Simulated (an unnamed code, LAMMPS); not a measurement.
# Hybrid functionals on Al2O3 with crystalline order left by the classical run (115 atoms)

Aim: see how levels and forces of Al2O3 with crystalline order left by the classical run (115 atoms) change from semilocal to hybrid functionals, and at what cost.

Calculated with the unnamed code; Kohn-Sham DFT, PBE, PAW (set soft_2), plane waves.

**Experiments to compare with.** The density of powdered alumina glass made by anodizing aluminium was measured with a helium pycnometer at room temperature (“Structure of alumina glass”, 2022, PMC8752723): density 3.05 g/cm³; number of O about Al 4.73 (by 27Al MAS NMR).

This is a report of a sequence of runs, with most program output left out.

## (1) Set-up

The cell holds 115 atoms: 46 Al and 69 O. Its edges and angles: a = 10.628 Å, b = 10.628 Å, c = 10.628 Å, α = 90.0°, β = 90.0°, γ = 90.0°. 115 atoms (46 Al, 69 O) placed at random at 3 g/cm³, melted at 5000 K for 10 ps at fixed volume with the Morse and Coulomb pair potential with partial charges (Pedone, Malavasi, Menziani, Cormack and Segre, J. Phys. Chem. B 110, 11780 (2006)). Quenched from 5000 K to 300 K at 25 K/ps and fixed volume, held 10 ps at zero pressure.

Limits known from the start: The quench rate of 25 K/ps is orders of magnitude faster than experiment, which tends to freeze in extra defects. The starting topology of bonds comes from the classical model, and needn't be the one that DFT or experiment would give. Only the Γ point is sampled, in a cell whose shortest periodic width is 11 Å.

## (2) Making the structure

A classical potential supplies the starting structure, since it reaches far longer times than DFT.

This step: classical MD, Morse and Coulomb pair potential with partial charges (Pedone, Malavasi, Menziani, Cormack and Segre, J. Phys. Chem. B 110, 11780 (2006)) (LAMMPS 22 Jul 2025 - Update 4).

The input, in.lmp:

```
# melt-quench of Al46O69
units metal
atom_style charge
boundary p p p
region box block 0 10.9096 0 10.9096 0 10.9096
create_box 2 box
mass 1 26.9815   # Al
mass 2 15.9990   # O
create_atoms 1 random 46 227462 NULL overlap 1.5 maxtry 2000
create_atoms 2 random 69 227469 NULL overlap 1.5 maxtry 2000
pair_style hybrid/overlay pedone 5.5 coul/long 8.0
pair_coeff * * coul/long
pair_coeff 1 2 pedone 0.361581 1.900442 2.164818 0.9   # Al-O
pair_coeff 2 2 pedone 0.042395 1.379316 3.618701 22   # O-O
set type 1 charge 1.8
set type 2 charge -1.2
kspace_style pppm 1.0e-4
neigh_modify delay 0 every 1 check yes
thermo_style custom step time temp pe press density
thermo_modify norm yes
timestep 0.002
thermo 100
min_style cg
minimize 1e-4 1e-4 200 2000
reset_timestep 0
velocity all create 5000 227463 mom yes dist gaussian
fix lim all nve/limit 0.05
fix lan all langevin 5000 5000 0.2 227464 zero yes
thermo 500
run 1000 post no
unfix lim
unfix lan
thermo 833
fix md all nvt temp 5000 5000 0.2
run 5000 post no
unfix md
thermo 9400
fix md all nvt temp 5000 300 0.2
run 94000 post no
unfix md
thermo 1666
fix md all npt temp 300 300 0.2 iso 0 0 2
run 5000 post no
unfix md
write_dump all custom glass.dump id type xs ys zs modify sort id
```

Started as:

```bash
> lmp -in in.lmp -log none -nocite
```

## (3) Plane-wave single point

The first run fixes the reference, at a cutoff of 420 eV.

The input, input.yaml:

```yaml
crystal:
  lattice:
    - [10.62827, 0.0, 0.0]
    - [0.0, 10.62827, 0.0]
    - [0.0, 0.0, 10.62827]
  atoms:
    - { symbol: Al, position: [0.65095, 0.31894, 0.37725] }
    - { symbol: Al, position: [0.19378, 0.2098, 0.80344] }
    - { symbol: Al, position: [0.66693, 0.90955, 0.46098] }
    - { symbol: Al, position: [0.43054, 0.77707, 0.19266] }
    - { symbol: Al, position: [0.33999, 0.73459, 0.68952] }
    - { symbol: Al, position: [0.1603, 0.70522, 0.15136] }
    - { symbol: Al, position: [0.9911, 0.69538, 0.34966] }
    - { symbol: Al, position: [0.34328, 0.49434, 0.15947] }
    - { symbol: Al, position: [0.01273, 0.93358, 0.04945] }
    - { symbol: Al, position: [0.83348, 0.36, 0.60946] }
    - { symbol: Al, position: [0.55988, 0.27033, 0.69148] }
    - { symbol: Al, position: [0.02125, 0.24244, 0.9884] }
    - { symbol: Al, position: [0.93218, 0.4903, 0.84911] }
    - { symbol: Al, position: [0.25777, 0.62125, 0.44956] }
    - { symbol: Al, position: [0.49648, 0.13535, 0.47144] }
    - { symbol: Al, position: [0.1866, 0.10489, 0.44823] }
    - { symbol: Al, position: [0.33062, 0.23329, 0.06721] }
    - { symbol: Al, position: [0.1819, 0.94637, 0.68683] }
    - { symbol: Al, position: [0.36177, 0.46174, 0.82861] }
    - { symbol: Al, position: [0.83537, 0.13963, 0.45206] }
    - { symbol: Al, position: [0.0102, 0.5746, 0.59096] }
    - { symbol: Al, position: [0.68735, 0.65222, 0.94343] }
    - { symbol: Al, position: [0.37588, 0.87964, 0.44617] }
    - { symbol: Al, position: [0.52167, 0.55544, 0.32965] }
    - { symbol: Al, position: [0.82427, 0.20269, 0.83352] }
    - { symbol: Al, position: [0.84229, 0.89196, 0.84244] }
    - { symbol: Al, position: [0.5887, 0.38889, 0.07811] }
    - { symbol: Al, position: [0.0726, 0.71918, 0.84755] }
    - { symbol: Al, position: [0.34326, 0.32038, 0.3634] }
    - { symbol: Al, position: [0.16264, 0.37616, 0.58985] }
    - { symbol: Al, position: [0.65218, 0.44481, 0.79707] }
    - { symbol: Al, position: [0.70146, 0.75333, 0.26906] }
    - { symbol: Al, position: [0.16043, 0.48313, 0.01078] }
    - { symbol: Al, position: [0.58708, 0.14801, 0.95391] }
    - { symbol: Al, position: [0.86311, 0.60933, 0.11535] }
    - { symbol: Al, position: [0.73743, 0.67746, 0.6366] }
    - { symbol: Al, position: [0.08273, 0.40584, 0.29964] }
    - { symbol: Al, position: [0.9256, 0.86841, 0.57939] }
    - { symbol: Al, position: [0.01213, 0.12389, 0.2426] }
    - { symbol: Al, position: [0.25387, 0.9781, 0.20037] }
    - { symbol: Al, position: [0.82692, 0.49809, 0.36557] }
    - { symbol: Al, position: [0.83571, 0.29323, 0.17179] }
    - { symbol: Al, position: [0.76024, 0.00565, 0.18718] }
    - { symbol: Al, position: [0.42156, 0.02404, 0.75468] }
    - { symbol: Al, position: [0.99982, 0.13651, 0.63947] }
    - { symbol: Al, position: [0.59093, 0.91326, 0.97395] }
    - { symbol: O, position: [0.83531, 0.80129, 0.6994] }
    - { symbol: O, position: [0.50142, 0.83719, 0.07046] }
    - { symbol: O, position: [0.01646, 0.28603, 0.21562] }
    - { symbol: O, position: [0.01695, 0.18891, 0.81833] }
    - { symbol: O, position: [0.02968, 0.09227, 0.06677] }
    - { symbol: O, position: [0.26363, 0.05995, 0.79892] }
    - { symbol: O, position: [0.16052, 0.70359, 0.33977] }
    - { symbol: O, position: [0.5194, 0.02869, 0.87743] }
    - { symbol: O, position: [0.17448, 0.54815, 0.55996] }
    - { symbol: O, position: [0.48846, 0.3836, 0.77248] }
    - { symbol: O, position: [0.986, 0.84437, 0.9088] }
    - { symbol: O, position: [0.85091, 0.2471, 0.01761] }
    - { symbol: O, position: [0.53986, 0.71182, 0.30453] }
    - { symbol: O, position: [0.82449, 0.67727, 0.3269] }
    - { symbol: O, position: [0.85213, 0.59706, 0.95204] }
    - { symbol: O, position: [0.84748, 0.12807, 0.26365] }
    - { symbol: O, position: [0.35263, 0.88467, 0.28836] }
    - { symbol: O, position: [0.51536, 0.96367, 0.4772] }
    - { symbol: O, position: [0.99357, 0.51311, 0.38234] }
    - { symbol: O, position: [0.16716, 0.18664, 0.62316] }
    - { symbol: O, position: [0.23073, 0.37009, 0.7532] }
    - { symbol: O, position: [0.14206, 0.64698, 0.97566] }
    - { symbol: O, position: [0.65161, 0.04905, 0.0721] }
    - { symbol: O, position: [0.82872, 0.95936, 0.48013] }
    - { symbol: O, position: [0.8175, 0.04156, 0.86216] }
    - { symbol: O, position: [0.66581, 0.36529, 0.6248] }
    - { symbol: O, position: [0.14974, 0.05683, 0.29131] }
    - { symbol: O, position: [0.66004, 0.2273, 0.82752] }
    - { symbol: O, position: [0.83358, 0.38694, 0.78953] }
    - { symbol: O, position: [0.3432, 0.14431, 0.41299] }
    - { symbol: O, position: [0.02754, 0.4121, 0.95506] }
    - { symbol: O, position: [0.32466, 0.08123, 0.11277] }
    [... 31 atom lines left out ...]
    - { symbol: O, position: [0.23382, 0.96124, 0.52655] }
    - { symbol: O, position: [0.36164, 0.60181, 0.77094] }
    - { symbol: O, position: [0.01308, 0.59722, 0.75202] }
    - { symbol: O, position: [0.84724, 0.18846, 0.63017] }
    - { symbol: O, position: [0.01643, 0.9766, 0.66354] }
    - { symbol: O, position: [0.99286, 0.73596, 0.51838] }
kpoints:
  mp_grid: { grid: [1, 1, 1] }
hamiltonian:
  xc: pbe
scf:
  occupations: { method: fixed }
output:
  forces: true
  stress: true
  populations: true
  dos:
    method: { smearing: { sigma: 0.08 } }
    de: 0.1
    projected: { site_lists: { Al: [Al], O: [O] } }
  eigenvalues: true
  write_density: true
  write_potential: true
  volumetric_format: npy
```

Started as:

```bash
> dft run input.yaml --threads 4 --pin off --max-ram 15872MiB --backend cpu --events-out ev --progress --plain --runs-dir out
```

Elapsed: 20 s, on 4 threads of Intel Xeon Platinum 8259CL at 2.50GHz (Skylake/Cascade Lake), shared host; peak memory 1.6 GiB; 64 s of CPU time.

The run gave:

| Property | Result |
| --- | --- |
| free energy | -64027.5659 eV |
| free energy per atom | -556.7614 eV/atom |
| SCF cycles | 10 |
| pressure | 13.69 GPa |
| r.m.s. force component | 0.9614 eV/Å |
| longest force | 3.296 eV/Å |
| Fermi energy | 5.996 eV |
| gap (highest filled to lowest empty level) | 3.607 eV |
| spilling of the projection | 0.008501 |

The r.m.s. force component of 0.96 eV/Å and the pressure of 14 GPa set the scale for the differences below.

## (4) Functional HSE06

HSE06 mixes in a quarter of exact exchange at short range, which counters self-interaction, at a higher cost.

This step: Kohn-Sham DFT, HSE06, PAW (set soft_2), plane waves (unnamed code).

Changes to input.yaml since step 3:

```diff
@@ -10,3 +10,3 @@
 hamiltonian:
-  xc: pbe
+  xc: hse06
 scf:
@@ -22,4 +22 @@
   eigenvalues: true
-  write_density: true
-  write_potential: true
-  volumetric_format: npy
```

Run time: 3.7 min. Hardware: 4 threads; peak memory 4 GiB.

The program notes that the exchange threshold is loose for the stress and the SCF threshold is loose for the stress.

Forces differ from the reference by 97 meV/Å r.m.s., 10 % of their size; the pressure by -6.0 GPa and the gap by +1.7 eV. It took 3.7 min and 15 cycles; the reference's time can't be set against it, since the two runs asked for unlike analyses.

The run gave:

* free energy: -64042.7751 eV
* free energy per atom: -556.8937 eV/atom
* SCF cycles: 15
* pressure: 7.659 GPa
* r.m.s. force component: 0.9585 eV/Å
* longest force: 3.272 eV/Å
* Fermi energy: 4.72 eV
* gap (highest filled to lowest empty level): 5.313 eV
* spilling of the projection: 0.008903

Length of the force by element and coordination:

```csv
element,coordination,atoms,mean length of the force (eV/Å),spread,least,most
Al,all,46,1.66,0.716,0.277,3.27
Al,4,25,1.89,0.681,1.01,3.27
Al,5,11,1.50,0.703,0.277,3.25
Al,6,10,1.26,0.581,0.375,2.24
O,all,69,1.4,0.669,0.305,3.26
O,2,7,2.15,0.636,1.13,3.15
O,3,47,1.31,0.593,0.305,2.97
O,4,15,1.33,0.693,0.654,3.26
```

Löwdin charges by element and coordination (they lack the spilled electrons, 0.043 e an atom on average):

| element | coordination | atoms | mean charge (e) | spread | least | most |
| --- | --- | --- | --- | --- | --- | --- |
| Al | all | 46 | 1.42 | 0.0403 | 1.32 | 1.48 |
| Al | 4 | 25 | 1.45 | 0.0168 | 1.42 | 1.48 |
| Al | 5 | 11 | 1.40 | 0.0247 | 1.37 | 1.44 |
| Al | 6 | 10 | 1.36 | 0.0209 | 1.32 | 1.40 |
| O | all | 69 | -0.873 | 0.0231 | -0.935 | -0.823 |
| O | 2 | 7 | -0.923 | 0.008 | -0.935 | -0.910 |
| O | 3 | 47 | -0.875 | 0.0117 | -0.907 | -0.851 |
| O | 4 | 15 | -0.847 | 0.0124 | -0.866 | -0.823 |

States in the cell by windows of 1 eV, zero at the Fermi level; the larger projections on atomic orbitals stand beside the total:

| from (eV) | to (eV) | total | O p | Al p |
| --- | --- | --- | --- | --- |
| -18 | -17 | 8.6 | 0.0 | 1.2 |
| -17 | -8 | 0.0 | 0.0 | 0.0 |
| -8 | -7 | 27.4 | 21.0 | 1.9 |
| -7 | -6 | 41.3 | 31.9 | 4.0 |
| -6 | -5 | 52.9 | 42.4 | 6.8 |
| -5 | -4 | 61.2 | 51.7 | 6.6 |
| -4 | -3 | 69.5 | 62.3 | 4.9 |
| -3 | -2 | 72.2 | 67.6 | 2.7 |
| -2 | -1 | 58.8 | 56.2 | 1.3 |
| -1 | 0 | 29.4 | 28.2 | 0.6 |
| 0 | 1 | 1.2 | 1.1 | 0.0 |
| 1 | 5 | 0.0 | 0.0 | 0.0 |

The curve was stored every 0.10 eV, coarse against its broadening of 0.08 eV, so these counts are rough.

With fixed occupations the program's Fermi level is the highest filled level; weight inside the gap is the broadening of levels at its edges.

Between -22 and -18 eV lie 129 more states.

The levels nearest the highest filled one (over half full), pooled over k-points and spins:

| level less the highest filled one (eV) | occupation |
| --- | --- |
| -0.672 | 2 |
| -0.638 | 2 |
| -0.547 | 2 |
| -0.368 | 2 |
| -0.165 | 2 |
| 0 | 2 |
| 5.31 | 0 |
| 6.62 | 0 |
| 6.68 | 0 |
| 7.25 | 0 |
| 7.33 | 0 |
| 7.54 | 0 |

## (5) Functional r2SCAN (500 eV)

The meta-GGA r2SCAN uses the kinetic energy density as well as the density and its gradient. Besides, the cutoff goes from 420 to 500 eV.

This step: Kohn-Sham DFT, r2SCAN, PAW (set soft_2), plane waves (unnamed code).

Changes to input.yaml since step 4:

```diff
@@ -10,3 +10,3 @@
 hamiltonian:
-  xc: hse06
+  xc: r2scan
 scf:
```

Run time: 39 s. Hardware: 4 threads; peak memory 3.3 GiB; 2.5 min of CPU time.

Forces differ from the reference by 76 meV/Å r.m.s., 7.9 % of their size; the pressure by -5.6 GPa and the gap by +0.61 eV. It took 39 s and 9 cycles; the reference's time can't be set against it, since the two runs asked for unlike analyses.

## (6) Functional LDA

LDA has no gradient correction and tends to overbind.

This step: Kohn-Sham DFT, LDA, PAW (set soft_2), plane waves (unnamed code).

Changes to input.yaml since step 5:

```diff
@@ -10,3 +10,3 @@
 hamiltonian:
-  xc: r2scan
+  xc: lda
 scf:
```

Wall time 15 s (4 threads); peak memory 1.6 GiB; 55 s of CPU time.

Forces differ from the reference by 106 meV/Å r.m.s., 11 % of their size; the pressure by -9.8 GPa and the gap by -0.13 eV.

## (7) Functional HSE06, support functions

HSE06 mixes in a quarter of exact exchange at short range, which counters self-interaction, at a higher cost. Besides, the program derives a nominal cutoff of 464 eV for this run, against the reference's 420 and the basis becomes support functions.

This step: Kohn-Sham DFT, HSE06, PAW (set soft_2), localised support functions (medium) (unnamed code).

input.yaml, the sections that differ from step 6:

```yaml
hamiltonian:
  xc: hse06
scf:
  occupations: { method: fixed }
  eigensolver: { kind: { support_functions: { accuracy: medium } } }
  max_iter: 150
output:
  forces: true
  stress: true
  populations: true
  dos:
    method: { smearing: { sigma: 0.08 } }
    de: 0.1
    projected: { site_lists: { Al: [Al], O: [O] } }
# crystal, kpoints: as in step 6
```

The job ended after 14 min (4 threads; peak memory 12 GiB).

The program notes that the band table was not solved further than the SCF left it and it switched symmetry off.

Keys that differ from the reference: hamiltonian.xc = "hse06", support_functions.accuracy = "medium" and scf.max_iter = 150.

Forces differ from the reference by 97 meV/Å r.m.s., 10 % of their size; the pressure by -6.1 GPa and the gap by +1.7 eV. It took 14 min and 13 cycles; the reference's time can't be set against it, since the two runs asked for unlike analyses. The two runs also began from different starting densities, which bears on cycles and time. Against plane waves with the same functional the forces differ by 0.77 meV/Å r.m.s.

## (8) Functional PBE0

PBE0 mixes in a quarter of exact exchange at all ranges.

This step: Kohn-Sham DFT, PBE0, PAW (set soft_2), plane waves (unnamed code).

input.yaml, the sections that differ from step 7:

```yaml
hamiltonian:
  xc: pbe0
scf:
  occupations: { method: fixed }
output:
  forces: true
  stress: true
  populations: true
  dos:
    method: { smearing: { sigma: 0.08 } }
    de: 0.1
    projected: { site_lists: { Al: [Al], O: [O] } }
  eigenvalues: true
# crystal, kpoints: as in step 7
```

Elapsed: 3.8 min, on 4 threads; peak memory 4 GiB; 14 min of CPU time.

Forces differ from the reference by 98 meV/Å r.m.s., 10 % of their size; the pressure by -6.1 GPa and the gap by +2.5 eV. It took 3.8 min and 16 cycles; the reference's time can't be set against it, since the two runs asked for unlike analyses.

## (9) Functional PBEsol

PBEsol restores the gradient expansion of exchange for slowly varying densities and usually gives shorter bonds in solids than PBE.

This step: Kohn-Sham DFT, PBEsol, PAW (set soft_2), plane waves (unnamed code).

Changes to input.yaml since step 8:

```diff
@@ -10,3 +10,3 @@
 hamiltonian:
-  xc: pbe0
+  xc: pbesol
 scf:
```

Run time: 16 s. Hardware: 4 threads; peak memory 1.6 GiB; 58 s of CPU time.

Forces differ from the reference by 33 meV/Å r.m.s., 3.5 % of their size; the pressure by -4.1 GPa and the gap by -0.10 eV.

## (10) Functional B3LYP

B3LYP mixes in a fifth of exact exchange at all ranges, with LYP correlation.

This step: Kohn-Sham DFT, B3LYP, PAW (set soft_2), plane waves (unnamed code).

Changes to input.yaml since step 9:

```diff
@@ -10,3 +10,3 @@
 hamiltonian:
-  xc: pbesol
+  xc: b3lyp
 scf:
```

The job ended after 3.7 min (4 threads; peak memory 4 GiB; 14 min of CPU time).

Forces differ from the reference by 115 meV/Å r.m.s., 12 % of their size; the pressure by -3.3 GPa and the gap by +2.1 eV. It took 3.7 min and 16 cycles; the reference's time can't be set against it, since the two runs asked for unlike analyses.

## (11) The ladder side by side

Each row is set against the plane-wave reference (Kohn-Sham DFT, PBE, PAW (set soft_2), plane waves; r.m.s. force component 0.961 eV/Å). Times are for 4 threads of Intel Xeon Platinum 8259CL at 2.50GHz (Skylake/Cascade Lake), shared host. The reference's time includes grids, which some other runs skip.

```
                                run  Δ force, r.m.s. (meV/Å)  share of r.m.s. force (%)  Δ pressure (GPa)  Δ gap (eV)  cycles     time  host memory (GiB)
                          reference                        -                          -                 -           -      10     20 s                1.6
                   functional HSE06                     97.1                       10.1             -6.03        1.71      15  3.7 min                4.0
         functional r2SCAN (500 eV)                     76.1                       7.92             -5.62       0.608       9     39 s                3.3
                     functional LDA                      106                       11.0             -9.75      -0.128      10     15 s                1.6
functional HSE06, support functions                     97.4                       10.1             -6.06        1.71      13   14 min                 12
                    functional PBE0                     97.8                       10.2             -6.11        2.46      16  3.8 min                4.0
                  functional PBEsol                     33.4                       3.48             -4.13      -0.101      10     16 s                1.6
                   functional B3LYP                      115                       12.0             -3.31        2.10      16  3.7 min                4.0
```

(Part 1 of 2 ends here.)

[Logs are printed without paths, hosts, clocks, repeated set-up lines and the standing remarks that a program may print on its own settings, such as how far it seeks lower states.]

[Hosts, paths, dates, database ids (printed as entryN), source tags and the programs' standing remarks are cut or masked in the printed files.]
